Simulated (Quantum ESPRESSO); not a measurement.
# Magnetic state of CrSe2 from several starts

A self-consistent run ends on one state, which hangs on the start. Several orders of CrSe2 are started in Quantum ESPRESSO and their energies compared.

Program: Quantum ESPRESSO 7.5. Level of theory: LDA with U = 3.5 eV on Cr d (ortho-atomic projectors); plane waves with GBRV 1.5 LDA potentials, no spin-orbit coupling. Results are calculated unless marked as measured.

## 1. The starting structure

It takes space group P-3m1 (No. 164, trigonal). The conventional cell has a = 3.528 Å, b = 3.528 Å, c = 5.773 Å, α = 90.00°, β = 90.00°, γ = 120.00°. Nearest to Cr lie 6 Se at 2.49 Å. Se has 3 Cr at 2.49 Å nearest. Farther neighbours and most contacts between anions are not listed.

The cell comes from Materials Project 2023-11-01, a database of computed structures, and need not be the stable phase.

## 2. Run 1 (ferro +)

The signs are those of the starting moments on the seeded atoms, the atoms that are given a moment.

The input, pw.in:

```
&CONTROL
  calculation = 'scf'
  prefix = 'pwscf'
  outdir = './tmp'
  pseudo_dir = './pseudo'
  disk_io = 'nowf'
/
&SYSTEM
  ibrav = 0
  celldm(1) = 8
  nat = 3
  ntyp = 2
  ecutwfc = 40
  ecutrho = 280
  nbnd = 22
  occupations = 'smearing'
  smearing = 'fd'
  degauss = 0.00367493
  nspin = 2
  starting_magnetization(1) = 0.2143
  starting_magnetization(2) = 0
/
&ELECTRONS
  conv_thr = 6d-09
  electron_maxstep = 150
  mixing_beta = 0.3
/
ATOMIC_SPECIES
Cr     51.9961 cr_lda_v1.5.uspp.F.UPF
Se     78.9710 se_lda_v1.uspp.F.UPF
CELL_PARAMETERS alat
   0.8333847648077    0.0000000000000    0.0000000000000
  -0.4166923824039    0.7217323774408    0.0000000000000
   0.0000000000000    0.0000000000000    1.3636799600999
ATOMIC_POSITIONS crystal
Cr      0.0000000000    0.0000000000    0.0000000000
Se      0.6666666700    0.3333333300    0.7528510100
Se      0.3333333300    0.6666666700    0.2471489900
K_POINTS automatic
6 6 6 0 0 0
HUBBARD {ortho-atomic}
U Cr-3d 3.5000
```

The run is started by

```
> OMP_NUM_THREADS=1 mpirun -n 4 pw.x -nk 4 -in pw.in > pw.out
```

The log of the run:

```text
Program PWSCF v.7.5 starts

     Message from routine setup:
     using ibrav=0 with symmetry is DISCOURAGED, use correct ibrav instead

     K-points division:     npool     =       4
     Subspace diagonalization in iterative solution of the eigenvalue problem:

     G-vector sticks info
     --------------------
     sticks:   dense  smooth     PW     G-vecs:    dense   smooth      PW
     Sum         847     499    151                33233    14401    2491

     Using Slab Decomposition

     bravais-lattice index     =            0
     lattice parameter (alat)  =       8.0000  a.u.
     unit-cell volume          =     419.9564 (a.u.)^3
     number of atoms/cell      =            3
     number of atomic types    =            2
     number of electrons       =        26.00
     number of Kohn-Sham states=           22
     kinetic-energy cutoff     =      40.0000  Ry
     charge density cutoff     =     280.0000  Ry
     scf convergence threshold =      6.0E-09
     mixing beta               =       0.3000
     number of iterations used =            8  plain     mixing
     Exchange-correlation= SLA  PZ   NOGX NOGC
                           (   1   1   0   0   0   0   0)
     Hubbard projectors: ortho-atomic
     Hubbard parameters of DFT+U (Dudarev formulation) in eV:
     U(Cr-3d) =  3.5000

     Internal variables: lda_plus_u =T, lda_plus_u_kind = 0

     Internal variables: orbital_resolved =F, hub_pot_fix =F, apply_U = F

     celldm(1)=   8.000000  celldm(2)=   0.000000  celldm(3)=   0.000000
     celldm(4)=   0.000000  celldm(5)=   0.000000  celldm(6)=   0.000000

     crystal axes: (cart. coord. in units of alat)
               a(1) = (   0.833385   0.000000   0.000000 )
               a(2) = (  -0.416692   0.721732   0.000000 )
               a(3) = (   0.000000   0.000000   1.363680 )

     reciprocal axes: (cart. coord. in units 2 pi/alat)
               b(1) = (  1.199926  0.692778 -0.000000 )
               b(2) = (  0.000000  1.385555  0.000000 )
               b(3) = (  0.000000 -0.000000  0.733310 )

     PseudoPot. # 1 for Cr read from file:
     cr_lda_v1.5.uspp.F.UPF
     Pseudo is Ultrasoft + core correction, Zval = 14.0
     Generated by new atomic code, or converted to UPF format
     Using radial grid of  857 points,  6 beta functions with:
                l(1) =   0
                l(2) =   0
                l(3) =   1
                l(4) =   1
                l(5) =   2
                l(6) =   2
     Q(r) pseudized with  8 coefficients,  rinner =    0.950   0.950   0.950
                                                       0.950   0.950

     PseudoPot. # 2 for Se read from file:
     se_lda_v1.uspp.F.UPF
     Pseudo is Ultrasoft + core correction, Zval =  6.0
     Generated by new atomic code, or converted to UPF format
     Using radial grid of  877 points,  6 beta functions with:
                l(1) =   0
                l(2) =   0
                l(3) =   1
                l(4) =   1
                l(5) =   2
                l(6) =   2
     Q(r) pseudized with  8 coefficients,  rinner =    1.300   1.300   1.300
                                                       1.300   1.300

     atomic species   valence    mass     pseudopotential
     Cr               14.00    51.99610     Cr( 1.00)
     Se                6.00    78.97100     Se( 1.00)

     Starting magnetic structure
     atomic species   magnetization
     Cr              0.214
     Se              0.000

     12 Sym. Ops., with inversion, found

   Cartesian axes

     site n.     atom                  positions (alat units)
         1        Cr     tau(   1) = (   0.0000000   0.0000000   0.0000000  )
         2        Se     tau(   2) = (   0.4166924   0.2405775   1.0266478  )
         3        Se     tau(   3) = (  -0.0000000   0.4811549   0.3370321  )

     number of k points=    34  Fermi-Dirac smearing, width (Ry)=  0.0037
                       cart. coord. in units 2pi/alat
        k(    1) = (   0.0000000   0.0000000   0.0000000), wk =   0.0046296
        k(    2) = (   0.0000000   0.0000000   0.1222183), wk =   0.0092593
        k(    3) = (   0.0000000   0.0000000   0.2444366), wk =   0.0092593
        k(    4) = (   0.0000000   0.0000000  -0.3666549), wk =   0.0046296
        k(    5) = (   0.0000000   0.2309259   0.0000000), wk =   0.0277778
        [... 29 further k-points ...]

     Dense  grid:    33233 G-vectors     FFT dimensions: (  36,  36,  60)

     Smooth grid:    14401 G-vectors     FFT dimensions: (  27,  27,  45)

     Check: negative core charge=   -0.000002
     Generating pointlists ...
     new r_m :   0.2423 (alat units)  1.9386 (a.u.) for type    1
     new r_m :   0.2423 (alat units)  1.9386 (a.u.) for type    2

     Initial potential from superposition of free atoms

     starting charge      24.9999, renormalised to      26.0000

     negative rho (up, down):  7.979E-04 5.134E-04

     STARTING HUBBARD OCCUPATIONS:

     =================== HUBBARD OCCUPATIONS ===================
     ------------------------ ATOM    1 ------------------------
     Tr[ns(  1)] (up, down, total) =   3.40000  0.00000  3.40000
     Atomic magnetic moment for atom   1 =   3.40000
     [... lines left out ...]
     Number of occupied Hubbard levels =    3.4000

     Atomic wfc used for Hubbard projectors are orthogonalized

     Starting wfcs are   18 randomized atomic wfcs +    4 random wfcs

     Self-consistent Calculation

     iteration #  1     ecut=    40.00 Ry     beta= 0.30
     Davidson diagonalization with overlap
     ethr =  1.00E-02,  avg # of iterations =  5.2

     =================== HUBBARD OCCUPATIONS ===================
     ------------------------ ATOM    1 ------------------------
     Tr[ns(  1)] (up, down, total) =   3.20361  0.50109  3.70471
     Atomic magnetic moment for atom   1 =   2.70252
     [... lines left out ...]
     Number of occupied Hubbard levels =    3.7047

     negative rho (up, down):  5.465E-04 9.317E-04

     total energy              =    -261.54841867 Ry
     estimated scf accuracy    <       0.72282923 Ry

     total magnetization       =     2.10 Bohr mag/cell
     absolute magnetization    =     3.17 Bohr mag/cell

     iteration #  2     ecut=    40.00 Ry     beta= 0.30
     Davidson diagonalization with overlap
     ethr =  2.78E-03,  avg # of iterations =  2.0

     negative rho (up, down):  2.888E-04 1.011E-03

     total energy              =    -261.64054114 Ry
     estimated scf accuracy    <       1.13429518 Ry

     total magnetization       =     2.92 Bohr mag/cell
     absolute magnetization    =     3.66 Bohr mag/cell

     iteration #  3     ecut=    40.00 Ry     beta= 0.30
     Davidson diagonalization with overlap
     ethr =  2.78E-03,  avg # of iterations =  1.0

     negative rho (up, down):  0.000E+00 1.319E-03

     total energy              =    -261.75532012 Ry
     estimated scf accuracy    <       0.03211180 Ry

     total magnetization       =     2.60 Bohr mag/cell
     absolute magnetization    =     3.60 Bohr mag/cell

     [... further iterations left out ...]

     iteration # 10     ecut=    40.00 Ry     beta= 0.30
     Davidson diagonalization with overlap
     ethr =  2.19E-09,  avg # of iterations =  3.5

     negative rho (up, down):  0.000E+00 2.216E-03

     total energy              =    -261.76648289 Ry
     estimated scf accuracy    <       0.00000020 Ry

     total magnetization       =     2.68 Bohr mag/cell
     absolute magnetization    =     3.84 Bohr mag/cell

     iteration # 11     ecut=    40.00 Ry     beta= 0.30
     Davidson diagonalization with overlap
     ethr =  7.72E-10,  avg # of iterations =  1.9

     negative rho (up, down):  0.000E+00 2.218E-03

     total energy              =    -261.76648301 Ry
     estimated scf accuracy    <       0.00000002 Ry

     total magnetization       =     2.68 Bohr mag/cell
     absolute magnetization    =     3.84 Bohr mag/cell

     iteration # 12     ecut=    40.00 Ry     beta= 0.30
     Davidson diagonalization with overlap
     ethr =  7.95E-11,  avg # of iterations =  4.1

     negative rho (up, down):  0.000E+00 2.220E-03

     total energy              =    -261.76648302 Ry
     estimated scf accuracy    <       0.00000001 Ry

     total magnetization       =     2.68 Bohr mag/cell
     absolute magnetization    =     3.84 Bohr mag/cell

     iteration # 13     ecut=    40.00 Ry     beta= 0.30
     Davidson diagonalization with overlap
     ethr =  4.45E-11,  avg # of iterations =  1.9

     negative rho (up, down):  0.000E+00 2.220E-03

     Magnetic moment per site  (integrated on atomic sphere of radius R)
     atom   1 (R=0.242)  charge= 12.1238  magn=  2.9551
     atom   2 (R=0.242)  charge=  3.6819  magn= -0.2031
     atom   3 (R=0.242)  charge=  3.6819  magn= -0.2031

     End of self-consistent calculation

     =================== HUBBARD OCCUPATIONS ===================
     ------------------------ ATOM    1 ------------------------
     Tr[ns(  1)] (up, down, total) =   3.92713  0.60837  4.53550
     Atomic magnetic moment for atom   1 =   3.31875
     [... lines left out ...]
     Number of occupied Hubbard levels =    4.5355

     [... lines left out ...]
     the Fermi energy is     7.1973 ev

!    total energy              =    -261.76648303 Ry
     estimated scf accuracy    <          3.7E-10 Ry
     smearing contrib. (-TS)   =      -0.00096658 Ry
     internal energy E=F+TS    =    -261.76551645 Ry

     The total energy is F=E-TS. E is the sum of the following terms:
     one-electron contribution =    -141.95320749 Ry
     hartree contribution      =      80.41573325 Ry
     xc contribution           =     -80.86645179 Ry
     ewald contribution        =    -119.50823391 Ry
     Hubbard energy            =       0.14664349 Ry

     total magnetization       =     2.68 Bohr mag/cell
     absolute magnetization    =     3.84 Bohr mag/cell

     convergence has been achieved in  13 iterations

=------------------------------------------------------------------------------=
   JOB DONE.
=------------------------------------------------------------------------------=
```

The job ended after 14 s (4 MPI ranks of Arm Neoverse V2, shared host; peak memory 0.41 GiB; 57 s of CPU time).

Spin moment in the atom's sphere by atom:

| atom | spin moment in the atom's sphere (μB) |
| --- | --- |
| Cr1 | 2.96 |
| Se2 | -0.20 |
| Se3 | -0.20 |

Numbers from this step:

```
smearing term TS       : 0.01315 eV
magnetization          : 2.681 μB
absolute magnetization : 3.84 μB
final state            : ferromagnetic
```

[end of part 1 of 2]

[Logs and program files are shortened in this print: banners, set-up blocks, solver, clock and traceback lines can be left out without a mark of their own.]

[Logs are printed without paths, hosts, clocks, repeated set-up lines and the standing remarks that a program may print on its own settings, such as how far it seeks lower states.]

[Hosts, paths, dates, database ids (printed as entryN), source tags and the programs' standing remarks are cut or masked in the printed files.]

[Where a cell is said to come from a database of computed structures, the database is the Materials Project.]
